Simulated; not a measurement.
# Charge state 0 of Sb_O in BaZrO3 (I4/mcm)

Wanted: the geometry of Sb_O at charge 0 in BaZrO3 (I4/mcm), and the states that it brings. We take a cell of 80 host atoms with 1 O taken out and 1 Sb put in.

Method: plane-wave PAW DFT, PBEsol; relaxation and single points of a defect supercell.

## 1. The structure

The cell holds 80 atoms: 16 Ba, 16 Zr, 47 O and 1 Sb. Its edges and angles: a = 11.823 Å, b = 11.823 Å, c = 11.823 Å, α = 120.2°, β = 120.2°, γ = 89.7°. It derives from BaZrO3 (space group I4/mcm). Nearest the centre at fractional (0.613, 0.363, 0.476): Sb47 at 0.00 Å, Zr73 at 2.09 Å, Zr54 at 2.09 Å, Ba42 at 2.82 Å, Ba1 at 2.82 Å, O50 at 2.96 Å, O9 at 2.96 Å, O59 at 2.96 Å.

The host's dielectric constants go in as inputs: (4.93, 4.93, 4.98) for the electrons alone, (57.05, 57.05, 52.85) with the ions, computed on the host (DFPT, PBEsol).

The cell's shortest repeat is 11.8 Å.

Spin is on, and the cell's moment is fixed at 1 μB.

## 2. Relaxing the atoms, PBEsol

Each atom starts 0.03 Å or so off its site in a random direction: a symmetric start keeps its symmetry, and would miss off-centre moves and Jahn–Teller distortions. Forces are taken at the zone centre alone. The electron count is odd, so at least one spin is unpaired; this run locks the moment at 1 μB.

Contents of q0_M1.relax/input.yaml:

```yaml
crystal:
  lattice:
    - [-5.89717397, 5.89717397, 8.38024882]
    - [5.89717397, -5.89717397, 8.38024882]
    - [5.89717397, 5.89717397, -8.38024882]
  atoms:
    - { symbol: Ba, position: [0.375, 0.125, 0.25] }
    - { symbol: Ba, position: [0.125, 0.375, 0.25] }
    - { symbol: Zr, position: [0.0, 0.0, 0.0] }
    - { symbol: Zr, position: [0.25, 0.25, 0.0] }
    - { symbol: O, position: [0.375, 0.375, 0.0] }
    - { symbol: O, position: [0.125, 0.125, 0.0] }
    - { symbol: O, position: [0.11302813, 0.36302813, 0.47605625] }
    - { symbol: O, position: [0.38697187, 0.13697187, 0.02394375] }
    - { symbol: O, position: [0.36302813, 0.38697187, 0.25] }
    - { symbol: O, position: [0.13697187, 0.11302813, 0.25] }
    - { symbol: Ba, position: [0.375, 0.125, 0.75] }
    - { symbol: Ba, position: [0.125, 0.375, 0.75] }
    - { symbol: Zr, position: [0.0, 0.0, 0.5] }
    - { symbol: Zr, position: [0.25, 0.25, 0.5] }
    - { symbol: O, position: [0.375, 0.375, 0.5] }
    - { symbol: O, position: [0.125, 0.125, 0.5] }
    - { symbol: O, position: [0.11302813, 0.36302813, 0.97605625] }
    - { symbol: O, position: [0.38697187, 0.13697187, 0.52394375] }
    - { symbol: O, position: [0.36302813, 0.38697187, 0.75] }
    - { symbol: O, position: [0.13697187, 0.11302813, 0.75] }
    - { symbol: Ba, position: [0.375, 0.625, 0.25] }
    - { symbol: Ba, position: [0.125, 0.875, 0.25] }
    - { symbol: Zr, position: [0.0, 0.5, 0.0] }
    - { symbol: Zr, position: [0.25, 0.75, 0.0] }
    - { symbol: O, position: [0.375, 0.875, 0.0] }
    - { symbol: O, position: [0.125, 0.625, 0.0] }
    - { symbol: O, position: [0.11302813, 0.86302813, 0.47605625] }
    - { symbol: O, position: [0.38697187, 0.63697187, 0.02394375] }
    - { symbol: O, position: [0.36302813, 0.88697187, 0.25] }
    - { symbol: O, position: [0.13697187, 0.61302813, 0.25] }
    - { symbol: Ba, position: [0.375, 0.625, 0.75] }
    - { symbol: Ba, position: [0.125, 0.875, 0.75] }
    - { symbol: Zr, position: [0.0, 0.5, 0.5] }
    - { symbol: Zr, position: [0.25, 0.75, 0.5] }
    - { symbol: O, position: [0.375, 0.875, 0.5] }
    - { symbol: O, position: [0.125, 0.625, 0.5] }
    - { symbol: O, position: [0.11302813, 0.86302813, 0.97605625] }
    - { symbol: O, position: [0.38697187, 0.63697187, 0.52394375] }
    - { symbol: O, position: [0.36302813, 0.88697187, 0.75] }
    - { symbol: O, position: [0.13697187, 0.61302813, 0.75] }
    - { symbol: Ba, position: [0.875, 0.125, 0.25] }
    - { symbol: Ba, position: [0.625, 0.375, 0.25] }
    - { symbol: Zr, position: [0.5, 0.0, 0.0] }
    - { symbol: Zr, position: [0.75, 0.25, 0.0] }
    - { symbol: O, position: [0.875, 0.375, 0.0] }
    - { symbol: O, position: [0.625, 0.125, 0.0] }
    - { symbol: Sb, position: [0.61302813, 0.36302813, 0.47605625] }
    - { symbol: O, position: [0.88697187, 0.13697187, 0.02394375] }
    - { symbol: O, position: [0.86302813, 0.38697187, 0.25] }
    - { symbol: O, position: [0.63697187, 0.11302813, 0.25] }
    - { symbol: Ba, position: [0.875, 0.125, 0.75] }
    - { symbol: Ba, position: [0.625, 0.375, 0.75] }
    - { symbol: Zr, position: [0.5, 0.0, 0.5] }
    - { symbol: Zr, position: [0.75, 0.25, 0.5] }
    - { symbol: O, position: [0.875, 0.375, 0.5] }
    - { symbol: O, position: [0.625, 0.125, 0.5] }
    - { symbol: O, position: [0.61302813, 0.36302813, 0.97605625] }
    - { symbol: O, position: [0.88697187, 0.13697187, 0.52394375] }
    - { symbol: O, position: [0.86302813, 0.38697187, 0.75] }
    - { symbol: O, position: [0.63697187, 0.11302813, 0.75] }
    - { symbol: Ba, position: [0.875, 0.625, 0.25] }
    - { symbol: Ba, position: [0.625, 0.875, 0.25] }
    - { symbol: Zr, position: [0.5, 0.5, 0.0] }
    - { symbol: Zr, position: [0.75, 0.75, 0.0] }
    - { symbol: O, position: [0.875, 0.875, 0.0] }
    - { symbol: O, position: [0.625, 0.625, 0.0] }
    - { symbol: O, position: [0.61302813, 0.86302813, 0.47605625] }
    - { symbol: O, position: [0.88697187, 0.63697187, 0.02394375] }
    - { symbol: O, position: [0.86302813, 0.88697187, 0.25] }
    - { symbol: O, position: [0.63697187, 0.61302813, 0.25] }
    - { symbol: Ba, position: [0.875, 0.625, 0.75] }
    - { symbol: Ba, position: [0.625, 0.875, 0.75] }
    - { symbol: Zr, position: [0.5, 0.5, 0.5] }
    - { symbol: Zr, position: [0.75, 0.75, 0.5] }
    - { symbol: O, position: [0.875, 0.875, 0.5] }
    - { symbol: O, position: [0.625, 0.625, 0.5] }
    - { symbol: O, position: [0.61302813, 0.86302813, 0.97605625] }
    - { symbol: O, position: [0.88697187, 0.63697187, 0.52394375] }
    - { symbol: O, position: [0.86302813, 0.88697187, 0.75] }
    - { symbol: O, position: [0.63697187, 0.61302813, 0.75] }
  host:
    repeats: [2, 2, 2]
    atoms:
      - { symbol: Ba, position: [0.75, 0.25, 0.5] }
      - { symbol: Ba, position: [0.25, 0.75, 0.5] }
      # ... 8 more atoms of the perfect host
basis:
  ecutwfc: 420
  xc_grid: 2
hamiltonian:
  xc: pbesol
kpoints:
  mp_grid: { grid: [1, 1, 1] }
magnetization:
  spin_polarized: true
  initial_magnetization: 1
  spin_locking: { lock_magnetization: hard }
scf:
  occupations: { method: fixed }
  max_iter: 100
output:
  forces: true
  charged_corrections:
    epsilon: [4.93, 4.93, 4.98]
    static_epsilon: [57.05, 57.05, 52.85]
    defect_position: [0.619684, 0.369684, 0.489367]
relax:
  f_tol: 0.02
  max_steps: 80
  random_displacement: { amplitude: 0.03, seed: 7382 }
checkpoint:
  write: "../q0_M1.relax.run"
  compress: false
  write_wavefunctions: true
  write_every: 100000
```

The run is started by

```console
$ dft run input.yaml --threads 4 --pin off --max-ram 6594MiB --backend cpu --events-out ev --progress --plain --runs-dir out
```

Numbers of over 12 decimals in the logs are rounded to 6 here.

Log:

```text
[... repeated set-up lines and file paths are left out, and long positions are rounded to six places ...]
Engine: dft, aarch64-unknown-linux-gnu
Pseudopotentials: kind: paw
Pseudopotential: Ba, paw, valence charge 10, recommended cutoff 420 eV (normal), Ba.paw
Pseudopotential: Zr, paw, valence charge 12, recommended cutoff 420 eV (normal), Zr.paw
Pseudopotential: O, paw, valence charge 6, recommended cutoff 420 eV (normal), O.paw
Pseudopotential: Sb, paw, valence charge 15, recommended cutoff 420 eV (normal), Sb.paw
Functional definition: PBEsol
  exchange = pbesol_x
  correlation = pbesol_c
Crystal: 80 atoms, lattice volume = 1165.748 Å³
Basis set: ecut = 420 eV, 22805 PW (Γ), exchange–correlation on 160×160×160 points (8 copies of the dense FFT grid, shifted against one another)
Bands: 405, of which v1, the nominal top of the filled ones, is band 325 counted from 1 (324 counted from 0)
Symmetry: 1 space group operations
k-points: 1
Non-local potential: Ba, projectors of the file, l = 0: 3, l = 1: 2, l = 2: 2, l = 3: 2
Non-local potential: Zr, projectors of the file, l = 0: 3, l = 1: 2, l = 2: 2, l = 3: 2
Non-local potential: O, projectors of the file, l = 0: 2, l = 1: 2, l = 2: 1
Non-local potential: Sb, projectors of the file, l = 0: 2, l = 1: 2, l = 2: 2, l = 3: 2
PAW form: soft (Blöchl's): semilocal exchange-correlation on the pseudo side does not see the compensation charge
PAW frozen core: Ba, regenerated for the run's functional, and the local potential with it (the file was generated under x = pbe(κ = 0.804, μ = 0.219515), c = pbe(β = 0.066725))
PAW frozen core: Zr, regenerated for the run's functional, and the local potential with it (the file was generated under x = pbe(κ = 0.804, μ = 0.219515), c = pbe(β = 0.066725))
PAW frozen core: O, regenerated for the run's functional, and the local potential with it (the file was generated under x = pbe(κ = 0.804, μ = 0.219515), c = pbe(β = 0.066725))
PAW frozen core: Sb, regenerated for the run's functional, and the local potential with it (the file was generated under x = pbe(κ = 0.804, μ = 0.219515), c = pbe(β = 0.066725))
PAW one-centre angular grid: Ba, 194 points (default); XC on 64 Gauss nodes
PAW one-centre angular grid: Zr, 590 points (default); XC on 64 Gauss nodes
PAW one-centre angular grid: O, 110 points (default); XC on 64 Gauss nodes
PAW one-centre angular grid: Sb, 590 points (default); XC on 64 Gauss nodes
Initial density: superposition of atomic densities (chi_scale 0.1, normalization cell, long waves kept (reshape's long-wave potential 0.34 eV rms))
Starting moments: Σ|m| = 1 μB on 80 of 80 sites
Initial wavefunctions: pseudopotential atomic-orbital guess
Functional: x = pbesol(κ = 0.804, μ = 0.123457), c = pbesol(β = 0.046)
SCF iter   1: F=—  HF=-192769.839720 eV  |F-HF|=—  |Δ(HF+E_count)|=         —  Δρ=3.40e-2 (↑3.27e-2 ↓3.40e-2)  dr2=7.88e1  dr2_m=4.64e-2  M=1.000 μB ∫|m|=1.052 μB  β_m=0.30  ethr=3.10e-3  ⟨swp⟩=5.0  Hψ=2728  notcnv=0  defer=154
preconditioner: auto → Resta (q_TF=auto, 2.475 Å⁻¹)  ε∞=5.1  [insulator: Δε(μ)=0.015 eV  Ē_g=11.735 eV  n_scr=306 (ndim 8)  ℏωp=23.8 eV  f_vac=0.000  ε∞_Penn≈5.1]
spin=Collinear: Resta preconditioning applied to the charge; magnetization (m = ρ↑ − ρ↓) channel mixes plain (no charge-response kernel on spin).
SCF iter   2: F=—  HF=-192759.450300 eV  |F-HF|=—  |Δ(HF+E_count)|=    1.04e1  Δρ=1.68e-2 (↑1.68e-2 ↓1.68e-2)  dr2=2.01e1  dr2_m=1.16e-1  M=1.000 μB ∫|m|=1.118 μB  β_m=0.42  ethr=3.10e-3  ⟨swp⟩=3.0  Hψ=1173  notcnv=0  defer=154
SCF iter   3: F=—  HF=-192756.919165 eV  |F-HF|=—  |Δ(HF+E_count)|=    2.53e0  Δρ=8.74e-3 (↑8.74e-3 ↓8.27e-3)  dr2=4.04e0  dr2_m=2.69e-2  M=1.000 μB ∫|m|=1.110 μB  β_m=0.52  ethr=3.10e-3  ⟨swp⟩=3.0  Hψ=1175  notcnv=0  defer=156
SCF iter   4: F=—  HF=-192756.500988 eV  |F-HF|=—  |Δ(HF+E_count)|=   4.18e-1  Δρ=3.89e-3 (↑3.89e-3 ↓3.70e-3)  dr2=5.70e-1  dr2_m=2.68e-3  M=1.000 μB ∫|m|=1.108 μB  β_m=0.51  ethr=6.23e-4  ⟨swp⟩=3.0  Hψ=1550  notcnv=0  defer=155
SCF iter   5: F=—  HF=-192756.455112 eV  |F-HF|=—  |Δ(HF+E_count)|=   4.59e-2  Δρ=1.47e-3 (↑1.29e-3 ↓1.47e-3)  dr2=6.72e-2  dr2_m=2.19e-3  M=1.000 μB ∫|m|=1.103 μB  β_m=0.66  ethr=8.78e-5  ⟨swp⟩=3.0  Hψ=1243  notcnv=0  defer=157
SCF iter   6: F=—  HF=-192756.477281 eV  |F-HF|=—  |Δ(HF+E_count)|=   2.22e-2  Δρ=3.84e-4 (↑3.73e-4 ↓3.84e-4)  dr2=5.76e-3  dr2_m=1.26e-4  M=1.000 μB ∫|m|=1.094 μB  β_m=0.71  ethr=1.04e-5  ⟨swp⟩=3.0  Hψ=1308  notcnv=0  defer=157
SCF iter   7: F=—  HF=-192756.480449 eV  |F-HF|=—  |Δ(HF+E_count)|=   3.17e-3  Δρ=1.88e-4 (↑1.84e-4 ↓1.88e-4)  dr2=1.33e-3  dr2_m=1.02e-5  M=1.000 μB ∫|m|=1.091 μB  β_m=0.66  ethr=8.88e-7  ⟨swp⟩=2.0  Hψ=1418  notcnv=0  defer=157
SCF iter   8: F=—  HF=-192756.480476 eV  |F-HF|=—  |Δ(HF+E_count)|=   2.71e-5  Δρ=5.92e-5 (↑5.40e-5 ↓5.92e-5)  dr2=1.35e-4  dr2_m=1.49e-6  M=1.000 μB ∫|m|=1.090 μB  β_m=0.74  ethr=2.04e-7  ⟨swp⟩=2.0  Hψ=1141  notcnv=0  defer=157
SCF iter   9: F=—  HF=-192756.480532 eV  |F-HF|=—  |Δ(HF+E_count)|=   5.58e-5  Δρ=1.99e-5 (↑1.99e-5 ↓1.99e-5)  dr2=1.65e-5  dr2_m=1.47e-7  M=1.000 μB ∫|m|=1.090 μB  β_m=0.76  ethr=2.07e-8  ⟨swp⟩=2.0  Hψ=1126  notcnv=0  defer=157
SCF iter  10: F=-192756.480535 eV  HF=-192756.480535 eV  |F-HF|=9.71e-7  |Δ(HF+E_count)|=   3.83e-6  Δρ=7.67e-6 (↑7.59e-6 ↓7.67e-6)  dr2=2.78e-6  dr2_m=1.22e-8  M=1.000 μB ∫|m|=1.090 μB  ethr=1.54e-9  ⟨swp⟩=4.0  Hψ=2147  notcnv=0
SCF 1 converged in 10 iterations: F = -192756.480535 eV  dr2 = 2.78e-6
  greatest PAW one-centre occupation: 1.004 electrons in one spin orbital (limit 2), on the Sb atom at site 46 (counted from 0), in its partial waves of l = 2
relax step   1: F+E_penalty+E_count = -192756.48053451 eV  Δ(F+E_penalty+E_count) = +0.000e0 eV  max|allowed force component| = 1.317e1 eV/Å  Δτ_max = 0.0000 Å  (10 SCF iters, dr2 threshold 1.00e-5 eV, accepted)
[... the SCF cycles and remarks between the steps are left out from here to the last step ...]
relax step   2: F+E_penalty+E_count = -192761.11591108 eV  Δ(F+E_penalty+E_count) = -4.635e0 eV  max|allowed force component| = 3.689e0 eV/Å  Δτ_max = 0.1949 Å  (6 SCF iters, dr2 threshold 1.00e-4 eV, accepted)
relax step   3: F+E_penalty+E_count = -192762.98632648 eV  Δ(F+E_penalty+E_count) = -1.870e0 eV  max|allowed force component| = 1.412e0 eV/Å  Δτ_max = 0.1948 Å  (7 SCF iters, dr2 threshold 1.00e-4 eV, accepted)
relax step   4: F+E_penalty+E_count = -192764.06622684 eV  Δ(F+E_penalty+E_count) = -1.080e0 eV  max|allowed force component| = 1.321e0 eV/Å  Δτ_max = 0.2000 Å  (9 SCF iters, dr2 threshold 1.00e-4 eV, accepted)
relax step   5: F+E_penalty+E_count = -192764.67846201 eV  Δ(F+E_penalty+E_count) = -6.122e-1 eV  max|allowed force component| = 6.553e-1 eV/Å  Δτ_max = 0.1952 Å  (7 SCF iters, dr2 threshold 1.00e-4 eV, accepted)
relax step   6: F+E_penalty+E_count = -192764.89742487 eV  Δ(F+E_penalty+E_count) = -2.190e-1 eV  max|allowed force component| = 5.107e-1 eV/Å  Δτ_max = 0.2000 Å  (7 SCF iters, dr2 threshold 1.00e-4 eV, accepted)
relax step   7: F+E_penalty+E_count = -192765.09058896 eV  Δ(F+E_penalty+E_count) = -1.932e-1 eV  max|allowed force component| = 2.796e-1 eV/Å  Δτ_max = 0.1620 Å  (7 SCF iters, dr2 threshold 6.42e-5 eV, accepted)
relax step   8: F+E_penalty+E_count = -192765.12845402 eV  Δ(F+E_penalty+E_count) = -3.787e-2 eV  max|allowed force component| = 1.605e-1 eV/Å  Δτ_max = 0.0583 Å  (6 SCF iters, dr2 threshold 2.34e-5 eV, accepted)
relax step   9: F+E_penalty+E_count = -192765.13647819 eV  Δ(F+E_penalty+E_count) = -8.024e-3 eV  max|allowed force component| = 4.520e-2 eV/Å  Δτ_max = 0.0545 Å  (5 SCF iters, dr2 threshold 7.72e-6 eV, accepted)
relax step  10: F+E_penalty+E_count = -192765.13796002 eV  Δ(F+E_penalty+E_count) = -1.482e-3 eV  max|allowed force component| = 2.373e-2 eV/Å  Δτ_max = 0.0213 Å  (8 SCF iters, accepted)
SCF iter   1: F=—  HF=-192765.137478 eV  |F-HF|=—  |Δ(HF+E_count)|=         —  Δρ=1.56e-4 (↑1.51e-4 ↓1.56e-4)  dr2=9.84e-4  dr2_m=5.92e-6  M=1.000 μB ∫|m|=1.099 μB  β_m=0.30  ethr=1.34e-6  ⟨swp⟩=5.0  Hψ=1805  notcnv=0  defer=157
SCF iter   2: F=—  HF=-192765.137339 eV  |F-HF|=—  |Δ(HF+E_count)|=   1.39e-4  Δρ=1.08e-4 (↑1.05e-4 ↓1.08e-4)  dr2=4.83e-4  dr2_m=3.23e-6  M=1.000 μB ∫|m|=1.099 μB  β_m=0.62  ethr=1.52e-7  ⟨swp⟩=2.0  Hψ=926  notcnv=0  defer=152
SCF iter   3: F=—  HF=-192765.137226 eV  |F-HF|=—  |Δ(HF+E_count)|=   1.13e-4  Δρ=3.89e-5 (↑3.53e-5 ↓3.89e-5)  dr2=6.66e-5  dr2_m=1.84e-7  M=1.000 μB ∫|m|=1.099 μB  β_m=0.55  ethr=7.44e-8  ⟨swp⟩=2.0  Hψ=1070  notcnv=0  defer=148
SCF iter   4: F=—  HF=-192765.138352 eV  |F-HF|=—  |Δ(HF+E_count)|=   1.13e-3  Δρ=9.80e-6 (↑9.80e-6 ↓9.52e-6)  dr2=4.51e-6  dr2_m=2.23e-8  M=1.000 μB ∫|m|=1.099 μB  β_m=0.72  ethr=1.03e-8  ⟨swp⟩=2.0  Hψ=1118  notcnv=0  defer=148
SCF iter   5: F=—  HF=-192765.138352 eV  |F-HF|=—  |Δ(HF+E_count)|=   3.59e-8  Δρ=3.75e-6 (↑3.58e-6 ↓3.75e-6)  dr2=5.60e-7  dr2_m=1.21e-9  M=1.000 μB ∫|m|=1.099 μB  β_m=0.71  ethr=6.95e-10  ⟨swp⟩=2.0  Hψ=1094  notcnv=0  defer=148
SCF iter   6: F=—  HF=-192765.138352 eV  |F-HF|=—  |Δ(HF+E_count)|=   7.16e-9  Δρ=1.93e-6 (↑1.90e-6 ↓1.93e-6)  dr2=1.48e-7  dr2_m=3.45e-10  M=1.000 μB ∫|m|=1.099 μB  β_m=0.64  ethr=1.54e-11  ⟨swp⟩=4.0  Hψ=2765  notcnv=0
SCF iter   7: F=-192765.138352 eV  HF=-192765.138352 eV  |F-HF|=4.28e-9  |Δ(HF+E_count)|=   9.49e-9  Δρ=4.87e-7 (↑4.73e-7 ↓4.87e-7)  dr2=8.30e-9  dr2_m=8.85e-11  M=1.000 μB ∫|m|=1.099 μB  ethr=1.54e-11  ⟨swp⟩=3.5  Hψ=1931  notcnv=0
SCF 11 converged in 7 iterations: F = -192765.138352 eV  dr2 = 8.30e-9
relax step  11: F+E_penalty+E_count = -192765.13835168 eV  Δ(F+E_penalty+E_count) = -3.917e-4 eV  max|allowed force component| = 1.083e-2 eV/Å  Δτ_max = 0.0065 Å  (7 SCF iters, accepted)
NSCF: frozen V_eff on 1 k-points
the band table was solved once a step of the walk had ended and its energy, with any forces and stress, was formed, with the checks that follow a solve (3288 applications of the Hamiltonian). They found nothing against the state; [...]
SCF converged after 7 iterations
Stability checked in part: among states of this total moment the steps that led to this state did not find it unstable. No probe was made; neither looks for a lower state of another moment (fixed_total_moment; see scf.lower_state_search)
Magnetization: 1.0000 μB (325.0000 up, 324.0000 down)
Absolute magnetization: 1.1041 μB (∫|ρ↑−ρ↓|, with the PAW one-centre terms)
Spin contamination: 0.0026 ħ² per cell (⟨S²⟩ above its minimum at these occupations)
Per-site moments (μB) at R_I (Å): [(0.015324, 1.103700), (0.000229919, 1.105873), (-8.777592609822863e-5, 0.854236), [... 77 left out ...]
Free energy (F): -192765.138352 eV
Harris-Foulkes:  -192765.138352 eV  (|F-HF|=4.28e-9)
Internal energy: -192765.138352 eV  (E = F + TS)
E sigma→0 (E₀):  -192765.138352 eV
Fermi energy:    11.984670 (↑ 11.832953, ↓ 11.984670) eV
--- Per-component energies (eV) ---
  E_band       = -1423.719196
  E_kinetic    = 16579.977586
  E_local      = -31506.274603  (includes V_loc(G=0)·N_el)
  E_nonlocal   = 4804.397344
  E_hartree    = 11275.754927
  E_xc         = -8881.999484
  E_vxc        = -9814.993994  (∫ρ·V_xc dr)
  E_paw        = -140286.954463  (= ΣΔE_a)
  E_vpaw       = -4038.450389  (= ΣTr[D̂ρ^β])
  E_aug_tail   = 0.115587  (compensation charges beyond the density's cutoff)
  E_ewald      = -44757.220092
  E_core_change = 7.064846  (= ΣΔE_core)
  E_smearing   = -0.000000  (= −TS)
  E_closure    = 0.000000  (closes the sum)
  Σ components = -192765.138352   (vs F -192765.138352, Δ=0.00e0)
--- Forces (eV/Å), atoms counted from 1 ---
  atom   1  Ba     0.00168041     0.00143462     0.00451234
  atom   2  Ba     0.00127509    -0.00004953    -0.00074029
  [... 39 atoms left out ...]
  atom  42  Ba     0.00121986     0.00216174    -0.00569057
  [... 4 atoms left out ...]
  atom  47  Sb     0.00238545    -0.00269049     0.00209203
  [... 6 atoms left out ...]
  atom  54  Zr    -0.00767131     0.00349668     0.00227521
  atom  55  O     -0.00023488     0.00031148    -0.00329451
  atom  56  O      0.00030330    -0.00047655     0.00128677
  [... 2 atoms left out ...]
  atom  59  O      0.00106808    -0.00022601     0.00033983
  [... 13 atoms left out ...]
  atom  73  Zr    -0.00017074     0.00937764    -0.00227200
  [... 2 atoms left out ...]
  atom  76  O      0.00046678    -0.00227732    -0.00144541
  [... 3 atoms left out ...]
  atom  80  O     -0.00202644    -0.00085722     0.00077085
  max |Σ_I F_I| component: 2.44e-5 eV/Å
--- Band table (eV) ---
  k-point 0 ↑: bands = ["-36.9813", "-36.9795", "-36.9794", "-36.9777", [... 397 left out ...] "17.2505", "17.2772", "17.3244", "17.3624"]
  k-point 0 ↓: bands = ["-36.9814", "-36.9796", "-36.9795", "-36.9778", [... 397 left out ...] "17.2718", "17.2800", "17.3288", "17.3742"]
--- Relaxed structure (11 steps of the walk, 11 accepted, 0 SCFs on fresh bases) ---
  F+E_penalty+E_count = -192765.13835168 eV   max|allowed force component| = 1.083e-2 eV/Å
  atoms:
    - { symbol: Ba, position: [0.347293, 0.097312, 0.226158] }
    - { symbol: Ba, position: [0.110999, 0.370443, 0.241728] }
    [... 39 atoms left out ...]
    - { symbol: Ba, position: [0.628568, 0.378587, 0.226471] }
    [... 4 atoms left out ...]
    - { symbol: Sb, position: [0.606694, 0.356818, 0.464295] }
    [... 6 atoms left out ...]
    - { symbol: Zr, position: [0.776885, 0.217613, 0.494775] }
    - { symbol: O, position: [0.902588, 0.351066, 0.503891] }
    - { symbol: O, position: [0.652567, 0.100674, 0.503784] }
    [... 2 atoms left out ...]
    - { symbol: O, position: [0.866128, 0.384942, 0.751505] }
    [... 13 atoms left out ...]
    - { symbol: Zr, position: [0.467474, 0.527035, 0.494765] }
    [... 2 atoms left out ...]
    - { symbol: O, position: [0.600999, 0.652661, 0.503924] }
    [... 3 atoms left out ...]
    - { symbol: O, position: [0.634934, 0.616171, 0.751528] }
```

Wall time 3.3 min (4 threads of Arm Neoverse V2, shared host); peak memory 3 GiB.

Relaxation path:

| step | energy less that of the first step (eV) | largest force component (eV/Å) |
| --- | --- | --- |
| 1 | 0.0000 | 13.1658 |
| 2 | -4.6354 | 3.6887 |
| 3 | -6.5058 | 1.4120 |
| 4 | -7.5857 | 1.3206 |
| 5 | -8.1979 | 0.6553 |
| 6 | -8.4169 | 0.5107 |
| 7 | -8.6101 | 0.2796 |
| 8 | -8.6479 | 0.1605 |
| 9 | -8.6559 | 0.0452 |
| 10 | -8.6574 | 0.0237 |
| 11 | -8.6578 | 0.0108 |

The atoms that moved most (Å, from the sites as typed, ahead of the random displacement, the mean shift of all atoms taken out):

| atom | dx | dy | dz | length |
| --- | --- | --- | --- | --- |
| O38 | 0.529 | 0.156 | 0.000 | 0.552 |
| O58 | 0.154 | 0.527 | 0.000 | 0.549 |
| Zr73 | 0.318 | -0.384 | 0.001 | 0.498 |
| Zr54 | -0.383 | 0.317 | 0.001 | 0.497 |
| O15 | 0.327 | -0.286 | -0.001 | 0.434 |
| O56 | -0.286 | 0.327 | -0.001 | 0.434 |
| O76 | 0.326 | -0.283 | 0.001 | 0.431 |
| O55 | -0.283 | 0.325 | 0.001 | 0.431 |

The largest force component ends at 0.0108 eV/Å, within the tolerance of 0.02 eV/Å. The energy fell by 8.66 eV, counted from the randomly displaced start.

Neighbours of Sb47 at the end:

| atom | distance (Å) |
| --- | --- |
| Zr54 | 2.593 |
| Zr73 | 2.593 |
| O80 | 3.075 |
| O59 | 3.076 |
| Ba1 | 3.079 |
| Ba42 | 3.082 |
| O9 | 3.212 |
| O50 | 3.213 |
| Ba52 | 3.218 |
| Ba71 | 3.221 |

(Continued in part 2 of 3.)

[Logs are printed without paths, hosts, clocks, repeated set-up lines and the standing remarks that a program may print on its own settings, such as how far it seeks lower states.]

[Hosts, paths, dates, database ids (printed as entryN), source tags and the programs' standing remarks are cut or masked in the printed files.]

[A defect's name tells the site on which it was built; relaxed atoms can leave that site.]

[For some hosts the program warned that the k-mesh of the response run may be too coarse for force constants and the static dielectric constant; such warnings are not shown here.]
